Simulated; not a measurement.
# Ga2O3 (R-3c): V_Ga-H, q = +1, part 2 of 2

One charge state (+1) of a complex in Ga2O3 (R-3c), run in a cell of 80 host atoms with 1 Ga taken out and 1 H put in.

Plane-wave PAW DFT, PBEsol; relaxation and single points of a defect supercell at fixed charge in a uniform background.

So far. Step 2 (Relaxing the atoms, PBEsol): Neighbours of the added atoms: H80: O35 0.99, O57 2.29, O66 2.35 Å.

## 3. Single point on the relaxed structure

Level of this step: plane-wave PAW DFT, PBEsol; single point of a charged defect supercell on the structure relaxed with PBEsol; PAW set soft_1.

The relaxed structure is kept and the sampling changed to a 2×2×2 shifted mesh. This run also reports how far each state near the gap is spread, and the spin density at the nuclei.

The sampling is now a 2×2×2 shifted mesh.

Contents of qp1_M1.point/input.yaml:

```yaml
crystal:
  checkpoint: "../qp1_M1.relax.run"
  host: checkpoint
total_charge: 1
basis:
  ecutwfc: 420
  xc_grid: 2
hamiltonian:
  xc: pbesol
  pseudopotentials: { kind: paw, paw: { folder: soft_1 }, xc_functional: pbe }
kpoints:
  mp_grid: { grid: [2, 2, 2], shift: [0.5, 0.5, 0.5] }
magnetization:
  spin_polarized: true
  initial_magnetization: 1
  spin_locking: { lock_magnetization: hard }
scf:
  occupations: { method: fermi_dirac, width: 0.01 }
  max_iter: 80
output:
  forces: true
  eigenvalues: true
  charged_corrections:
    epsilon: [4.48, 4.48, 4.34]
    static_epsilon: [13.08, 13.08, 18.82]
    defect_position: [0.572138, 0.572138, 0.572138]
  eigenstates: { localisation: true }
  populations: true
  efg: {}
  band_densities: [{ bands: [v1, v1] }, { bands: [c1, c1] }]
  write_density: true
  write_potential: true
  volumetric_format: npy
checkpoint:
  read: "../qp1_M1.relax.run"
  write: "../qp1_M1.point.run"
  compress: false
  write_wavefunctions: false
  write_every: 100000
```

On the command line:

```bash
dft run input.yaml --threads 4 --pin off --max-ram 15073MiB --backend cpu --events-out ev --progress --plain --runs-dir out
```

Numbers of over 12 decimals in the logs are rounded to 6 here.

What it wrote:

```text
[...]
crystal.checkpoint: the structure is that of <dir>, a `relax` run, at its step 8: its result, under pbesol at a charge of 1 e; 80 atoms read, 0 with a starting moment; crystal.structure_sha256 for this input is
[...]
Crystal: 80 atoms, lattice volume = 776.784 Å³
Basis set: ecut = 420 eV, 15215 PW (Γ), exchange–correlation on 144×144×144 points (8 copies of the dense FFT grid, shifted against one another)
Bands: 426, of which v1, the nominal top of the filled ones, is band 346 counted from 1 (345 counted from 0)
Symmetry: 1 space group operations
[...]
k-points: 4 of 8 (time reversal used)
[...]
Stability of the state it starts from, as read at its close in the collinear treatment: not read negative (Ritz values of 1 − χ₀K, real part plus size of imaginary part, from 0.86 to 1.0, by its mixing steps under no symmetry); [...]
Starting moments: Σ|m| = 1 μB on 80 of 80 sites; this step starts from the density that it was given
[...]
iter 1 solved again at ethr=6.11e-6 eV; its pass at ethr=3.10e-3 eV (dr2=4.22e-2 eV) is discarded
[...]
SCF iter  15: F=-143008.944646 eV  HF=-143008.944646 eV  |F-HF|=3.64e-9  |Δ(HF+E_count)|=   5.24e-9  Δρ=8.61e-7 (↑8.61e-7 ↓6.85e-7)  dr2=1.55e-8  dr2_m=1.58e-9  M=1.000 μB ∫|m|=2.804 μB  ethr=1.45e-11  ⟨swp⟩=5.9  Hψ=16654  notcnv=0
SCF 1 converged in 15 iterations: F = -143008.944646 eV  dr2 = 1.55e-8
[...]
SCF converged after 15 iterations
[...]
Magnetization: 1.0000 μB (346.0000 up, 345.0000 down)
Absolute magnetization: 2.8101 μB (∫|ρ↑−ρ↓|, with the PAW one-centre terms)
[...]
Per-site moments (μB) at R_I (Å): [(-0.000172457, 0.796375), (0.00020421, 0.795153), (-2.7482217109971455e-5, 0.793738), [... 77 left out ...]
Free energy (F): -143008.944646 eV
[...]
Internal energy: -143008.944072 eV  (E = F + TS)
E sigma→0 (E₀):  -143008.944359 eV
Entropy (-TS):   -0.000574 eV (-0.007 meV/atom)
Fermi energy:    8.659008 (↑ 8.668979, ↓ 8.644217) eV
[...]
--- Forces (eV/Å), atoms counted from 1 ---
  atom   1  Ga    -0.00029064     0.00332034     0.00949206
  atom   2  Ga     0.00080297    -0.01400899    -0.03928324
  [... 8 atoms left out ...]
  atom  11  Ga     0.00524506     0.02310089    -0.03032354
  [... 23 atoms left out ...]
  atom  35  O     -0.05290105     0.01204162    -0.01039125
  [... 3 atoms left out ...]
  atom  39  O      0.02498502    -0.00172117    -0.01331816
  [... 1 atom left out ...]
  atom  41  Ga    -0.02798910    -0.01974365    -0.04337089
  [... 15 atoms left out ...]
  atom  57  O     -0.03157506     0.09112782     0.01029515
  [... 2 atoms left out ...]
  atom  60  O     -0.01181897     0.00590921    -0.00139558
  [... 5 atoms left out ...]
  atom  66  O     -0.07830879    -0.03945237    -0.01274484
  [... 1 atom left out ...]
  atom  68  O     -0.01002581    -0.01442905    -0.00398919
  [... 4 atoms left out ...]
  atom  73  Ga    -0.00941632    -0.00370231    -0.10604765
  [... 6 atoms left out ...]
  atom  80  H      0.06098507     0.00694758     0.01267131
  max |Σ_I F_I| component: 5.39e-5 eV/Å
--- PAW observables at the nuclei: V_zz in 10²¹ V/m², potentials from the cell's mean, atoms counted from 1 ---
  [... 20 lines on atoms farther from the defect left out ...]
  atom  11  Ga V_zz =    +1.459102   η = 0.6412   by run symmetry: allowed
            electrostatic potential = -4134.333603 V   contact ρ = 191119.607475 e/Å³   contact ρ_s (e/Å³): all electrons -0.019146, valence -0.018453
  [... 46 lines on atoms farther from the defect left out ...]
  atom  35  O  V_zz =    +8.770339   η = 0.7911   by run symmetry: allowed
[...]
atom  39  O  V_zz =    -4.102781   η = 0.4579   by run symmetry: allowed
[...]
atom  41  Ga V_zz =    +1.624392   η = 0.7523   by run symmetry: allowed
[...]
atom  57  O  V_zz =    -5.164693   η = 0.7730   by run symmetry: allowed
[...]
atom  60  O  V_zz =    -4.472494   η = 0.9637   by run symmetry: allowed
[...]
atom  66  O  V_zz =    -4.071281   η = 0.2432   by run symmetry: allowed
[...]
atom  68  O  V_zz =    -4.549261   η = 0.5418   by run symmetry: allowed
[...]
atom  73  Ga V_zz =    +2.239701   η = 0.0832   by run symmetry: allowed
[...]
atom  80  H  V_zz =    +3.572117   η = 0.0445   by run symmetry: allowed
[...]
F Makov-Payne    = n/a  (the rows are of the electrons' constant alone; dft place-levels tells what screens the charge)
[...]
--- Band table (eV; the first three rows and the last of 8) ---
[...]
[... further k-points left out ...]
--- Löwdin populations: 80 sites ---
  site symbol       q [e]    m [muB]
     0     Ga     11.9709    -0.0004
     1     Ga     11.9678    -0.0009
  [... 8 atoms left out ...]
    10     Ga     11.9663    -0.0018
  [... 23 atoms left out ...]
    34      O      6.5829     0.0074
  [... 3 atoms left out ...]
    38      O      6.5242     0.3639
  [... 1 atom left out ...]
    40     Ga     11.9636    -0.0039
  [... 15 atoms left out ...]
    56      O      6.5450    -0.3210
  [... 2 atoms left out ...]
    59      O      6.4921     0.4333
  [... 5 atoms left out ...]
    65      O      6.5555    -0.2764
  [... 1 atom left out ...]
    67      O      6.5166     0.3809
  [... 4 atoms left out ...]
    72     Ga     11.9660    -0.0190
  [... 6 atoms left out ...]
    79      H      0.5913     0.0021
  spilling = 0.002478 (of n_electrons = 691.000000)
--- Band densities, each state counted as filled ---
  window                                       electrons  max residual (eV)  cut levels
  bands: [v1, v1]                    1.000000 + 1.000000             6.6e-6           0
  bands: [c1, c1]                    1.000000 + 1.000000             1.5e-5           0
```

Elapsed: 6.9 min, on 4 threads of Arm Neoverse V1, shared host; peak memory 6.3 GiB.

Reading the cycles: dr2 is the Hartree energy of the density residual (eV), the measure of convergence; HF is the Harris–Foulkes estimate of the energy, which meets the free energy F at convergence.

Under PBEsol at a 2×2×2 shifted mesh the largest force component on this structure is 0.11 eV/Å, so it isn't at rest in these settings.

From eigenstates.tsv, first k-point; energies on the run's zero. The participation number counts the atoms that a state is spread over, of 80; bands count from 0.

| spin | band | energy (eV) | occupation | participation | largest share on | share |
| --- | --- | --- | --- | --- | --- | --- |
| down | 339 | 8.392 | 1.00 | 40.3 | O65 | 0.05 |
| down | 340 | 8.414 | 1.00 | 42.5 | O15 | 0.05 |
| down | 341 | 8.422 | 1.00 | 39.3 | O5 | 0.05 |
| down | 342 | 8.437 | 1.00 | 28.7 | O8 | 0.09 |
| down | 343 | 8.451 | 1.00 | 35.5 | O65 | 0.06 |
| down | 344 | 8.560 | 1.00 | 20.9 | O39 | 0.13 |
| down | 345 | 8.715 | 0.00 | 9.0 | O39 | 0.20 |
| down | 346 | 8.745 | 0.00 | 8.9 | O60 | 0.22 |
| down | 347 | 11.889 | 0.00 | 78.8 | Ga3 | 0.02 |
| down | 348 | 13.689 | 0.00 | 78.9 | Ga43 | 0.02 |
| down | 349 | 14.772 | 0.00 | 59.2 | Ga21 | 0.05 |
| up | 340 | 8.395 | 1.00 | 35.5 | O59 | 0.05 |
| up | 341 | 8.404 | 1.00 | 35.5 | O10 | 0.06 |
| up | 342 | 8.418 | 1.00 | 29.3 | O57 | 0.11 |
| up | 343 | 8.438 | 1.00 | 24.2 | O66 | 0.13 |
| up | 344 | 8.451 | 1.00 | 34.6 | O65 | 0.06 |
| up | 345 | 8.528 | 1.00 | 15.9 | O57 | 0.16 |
| up | 346 | 8.828 | 0.00 | 5.4 | O57 | 0.29 |
| up | 347 | 11.874 | 0.00 | 78.8 | Ga3 | 0.02 |
| up | 348 | 13.669 | 0.00 | 78.9 | Ga21 | 0.02 |
| up | 349 | 14.761 | 0.00 | 58.4 | Ga21 | 0.05 |
| up | 350 | 14.793 | 0.00 | 65.4 | Ga14 | 0.04 |

Under PBEsol at the first k-point of a 2×2×2 shifted mesh, the highest filled state is spin down, spread over 21 of 80 atoms, and the lowest empty one, 0.16 eV above it, is spin down, spread over 9 of 80 atoms.

Löwdin populations of the atoms near the centre, and their excess over far atoms of the same element, which can also hold differences between inequivalent host sites (the log counts sites from 0):

| atom | distance from the centre (Å) | electrons | excess |
| --- | --- | --- | --- |
| H80 | 1.07 | 0.591 | - |
| O35 | 1.92 | 6.583 | -0.046 |
| O66 | 2.02 | 6.555 | -0.073 |
| O57 | 2.03 | 6.545 | -0.084 |
| O39 | 2.24 | 6.524 | -0.105 |
| O68 | 2.26 | 6.517 | -0.112 |
| O60 | 2.28 | 6.492 | -0.137 |
| Ga73 | 2.83 | 11.966 | -0.003 |

The largest moments in the atoms' spheres: O60 0.36, O68 0.32, O39 0.30, O57 -0.26, O66 -0.22, O17 0.14 μB.

Spin density in the ac plane at fractional y = 0.572, through the centre, with atoms of Ga and O and H within 0.45 Å of it.

Values in units of 1e-2 e/Å³, 13 rows by 16 columns, each cell a mean:
```
 0.0  0.0  0.0  0.0  0.0  0.0  0.3  0.4  0.0  0.0  0.0  0.1  0.0  0.0  0.0  0.0
 0.0  0.0  0.0  0.4  0.1 -0.1  0.4  5.2  3.1  0.1  0.3  0.5  0.4  0.0  0.0  0.0
 0.0  0.0  0.0  0.1  0.0  0.0  0.1  3.1  5.2  0.2 -0.1  0.1  0.1  0.0  0.0  0.2
 0.0  0.0  0.0  0.0  0.0  0.0  0.0  1.1  3.5  0.6 -0.2 -0.2 -0.1  0.0  0.0  0.0
 0.0  0.0  0.0  0.0  0.0  0.0  0.0  0.0  0.1  0.0  0.2  0.5 -0.1  0.1  0.0  0.0
 0.0  0.2  0.0  0.0  0.0  0.0  0.0  0.0  0.1  0.0  0.1  0.9  0.2  0.4  0.0  0.0
 0.0  0.0  0.0  0.0  0.0  0.0  0.0  0.0  0.1 -0.3 -0.5 -0.1 -0.1 -0.1  0.0  0.0
 0.0  0.0  0.1  0.1  0.0  0.0  0.0  0.0  0.0 -0.8 -5.5 -2.4  0.2  0.0  0.0  0.0
 0.0  0.0  0.0  0.0  0.0  0.0  0.0  0.0  0.0  0.0 -1.6 -2.5 -4.1 -0.3  0.0 -0.1
 0.1 -0.1  0.0  0.0  0.0  0.0  0.0  0.2  0.1  0.0  0.1 -0.3 -3.4 -1.1  0.0  0.0
 0.0  0.0  0.0  0.0  0.0  0.0  0.0  0.0  0.0  0.0  0.0  0.0  0.0 -0.1  0.0  0.0
 0.0  0.0  0.0  0.0  0.0  0.0  0.0 -0.1  0.0  0.1  0.0 -0.1 -0.1  0.0  0.0  0.0
 0.0  0.0  0.0  0.0  0.0  0.0  0.0  0.0  0.0  0.1  0.0  0.0  0.0  0.0  0.0  0.0
```
Columns run along a (10.7 Å), rows up along c (10.7 Å). Atoms in or near the plane, at fractional coordinates: Ga at (0.07, 0.07), O at (0.22, 0.37), O at (0.47, 0.28), Ga at (0.07, 0.57), O at (0.22, 0.87), Ga at (0.57, 0.07), O at (0.73, 0.37), O at (0.97, 0.28), O at (0.72, 0.88), O at (0.97, 0.78), H at (0.47, 0.54).

Valence density in the ac plane at fractional y = 0.572, through the centre, with atoms of Ga and O and H within 0.45 Å of it. It is the smooth field of the valence electrons, not physical close to the nuclei.

Ten steps, logarithmic in the rise over the least value, from '0' (0 e/Å³) to '9' (29 e/Å³), each cell a mean:
```
001222100000000001222100000000
000133210000100000133310000000
000135531001222100135542001121
310024553101234320024553101234
531012343100134532112343100135
432111222100012332111222100023
222111111000000111111111000001
111111111000000000001221000001
354211221000000000001222100001
489621222100011000000122100001
279841122100001100000011110001
025641111100000000000000100000
001222100000000000000000000000
000133210000000000112210000000
000135531001121100124431001121
310024553101234310024553101234
531012343100135531012343100235
442111222100023442111222100024
222111111000001222111111100001
121111111000001111111111000001
354211221100001354211221000001
489621222100001489621222100001
279841122100001279841122100001
025531111100000025541111100000
```
Columns run along a (10.7 Å), rows up along c (10.7 Å). Atoms in or near the plane, at fractional coordinates: Ga at (0.07, 0.07), O at (0.22, 0.37), O at (0.47, 0.28), Ga at (0.07, 0.57), O at (0.22, 0.87), Ga at (0.57, 0.07), O at (0.73, 0.37), O at (0.97, 0.28), O at (0.72, 0.88), O at (0.97, 0.78), H at (0.47, 0.54).

Electrostatic potential energy in the ac plane at fractional y = 0.572, through the centre, with atoms of Ga and O and H within 0.45 Å of it. With pseudopotentials it is smooth inside the atoms' cores, unlike the true potential.

Values in eV, 13 rows by 16 columns, each cell a mean:
```
 13   8   3   8  12  12  13  14  13   8   3   8  12  11  13  14
 13  14  -2 -16   6  10   8   2  11  14  -1 -17   6  11   9   6
 -9  11   7  -5   3  13  11  -4 -11  11   8  -4   4  13  11 -10
  2  10   6   0   6  13  14  14  11  13   7   0   6  13  13   9
  9   8   8   7   7  12  13  13  15  15  13   7   6  12  13   4
 13  22   8  10  11  14  13   6   8  15  16  14  11  13  14   9
  9   9   4   8  13  13  14  13  11  14  16  15  13  13  14  14
 15  13   0  -2  11  11  11  13  15  15   9   4  12  10  11  13
  4  13   5 -16   1  12   9  -8   3  13   7 -16   0  12   9  -8
-10  10   6   1   8  14  13   2  -9  10   6   1   6  13  13   1
  4   8   9   2   3  12  13   7   4   8   9   2   4  12  13   7
 17  16   6   9   9  12  13   5  17  17   6   9  10  13  13   5
  7  18   9   9  12  14  15  12   7  18   9   8  12  14  15  12
```
Columns run along a (10.7 Å; values clipped at the 3rd and 97th percentile), rows up along c (10.7 Å). Atoms in or near the plane, at fractional coordinates: Ga at (0.07, 0.07), O at (0.22, 0.37), O at (0.47, 0.28), Ga at (0.07, 0.57), O at (0.22, 0.87), Ga at (0.57, 0.07), O at (0.73, 0.37), O at (0.97, 0.28), O at (0.72, 0.88), O at (0.97, 0.78), H at (0.47, 0.54).

From the caveats of place-levels on the PBEsol run of this state at a 2×2×2 shifted mesh, each cut to its opening words:

- charge +1 (1 μB): it parts from the run at its places by a charge that spreads by about 2.1 Å along one vector (1.4 Å or more is wide), by its potential at epsilon [4.48, 4.48, [...]
- charge +1 (1 μB): its displacements don't fall off away from the defect: farther atoms stand 0.023 Å off the host's places

## 4. Outcome

```yaml
charge: +1
total_moment: 1.00 μB, locked in the input
energy_gained_in_the_first_finished_relaxation_of_this_state_as_set_up: 2.07 eV, from the start as set up
largest_displacement_from_the_places_given_at_the_start: 0.37 Å
atoms_nearest_to_the_centre: H 1.07, O 1.92, O 2.02, O 2.03, O 2.24, O 2.26, O 2.28 Å
highest_filled_state_at_the_first_k_point: spin down, spread over 21 of 80 atoms
lowest_empty_state_at_the_first_k_point: 0.16 eV above it, spin down, spread over 9 of 80 atoms
largest_moment_in_an_atom_s_sphere: 0.36 μB on O60
```

**Reading.** At charge +1 the cell relaxes by 2.07 eV from its start (a figure that depends in part on that start) in its first finished relaxation; after the last one (PBEsol) atoms stand up to 0.37 Å from the places given at the start; at the first k-point the highest filled state is spread over 21 of 80 atoms and the lowest empty one lies 0.16 eV above it. place-levels (PBEsol) holds charge +1 at 1 μB, and puts (+1/0) at -0.07 eV above the valence top, with a gap of 2.70 eV. The energy fell by 2.067 eV from the randomly displaced start; against the sites as typed, H80 ends farthest off, by 0.37 Å, once the mean shift is taken out. Against a neutral run at the same places, place-levels reads the difference in charge as wide (2.10 Å where it is widest against the cell, wide from 1.43 Å); the carrier so read can be that of either run. What this leaves open: PBEsol makes the gap too small and tends to spread out bound carriers; force components of up to 0.11 eV/Å remain in a run at the final settings.

[Logs are printed without paths, hosts, clocks, repeated set-up lines and the standing remarks that a program may print on its own settings, such as how far it seeks lower states.]

[Hosts, paths, dates, database ids (printed as entryN), source tags and the programs' standing remarks are cut or masked in the printed files.]

[A defect's name tells the site on which it was built; relaxed atoms can leave that site.]

[For some hosts the program warned that the k-mesh of the response run may be too coarse for force constants and the static dielectric constant; such warnings are not shown here.]
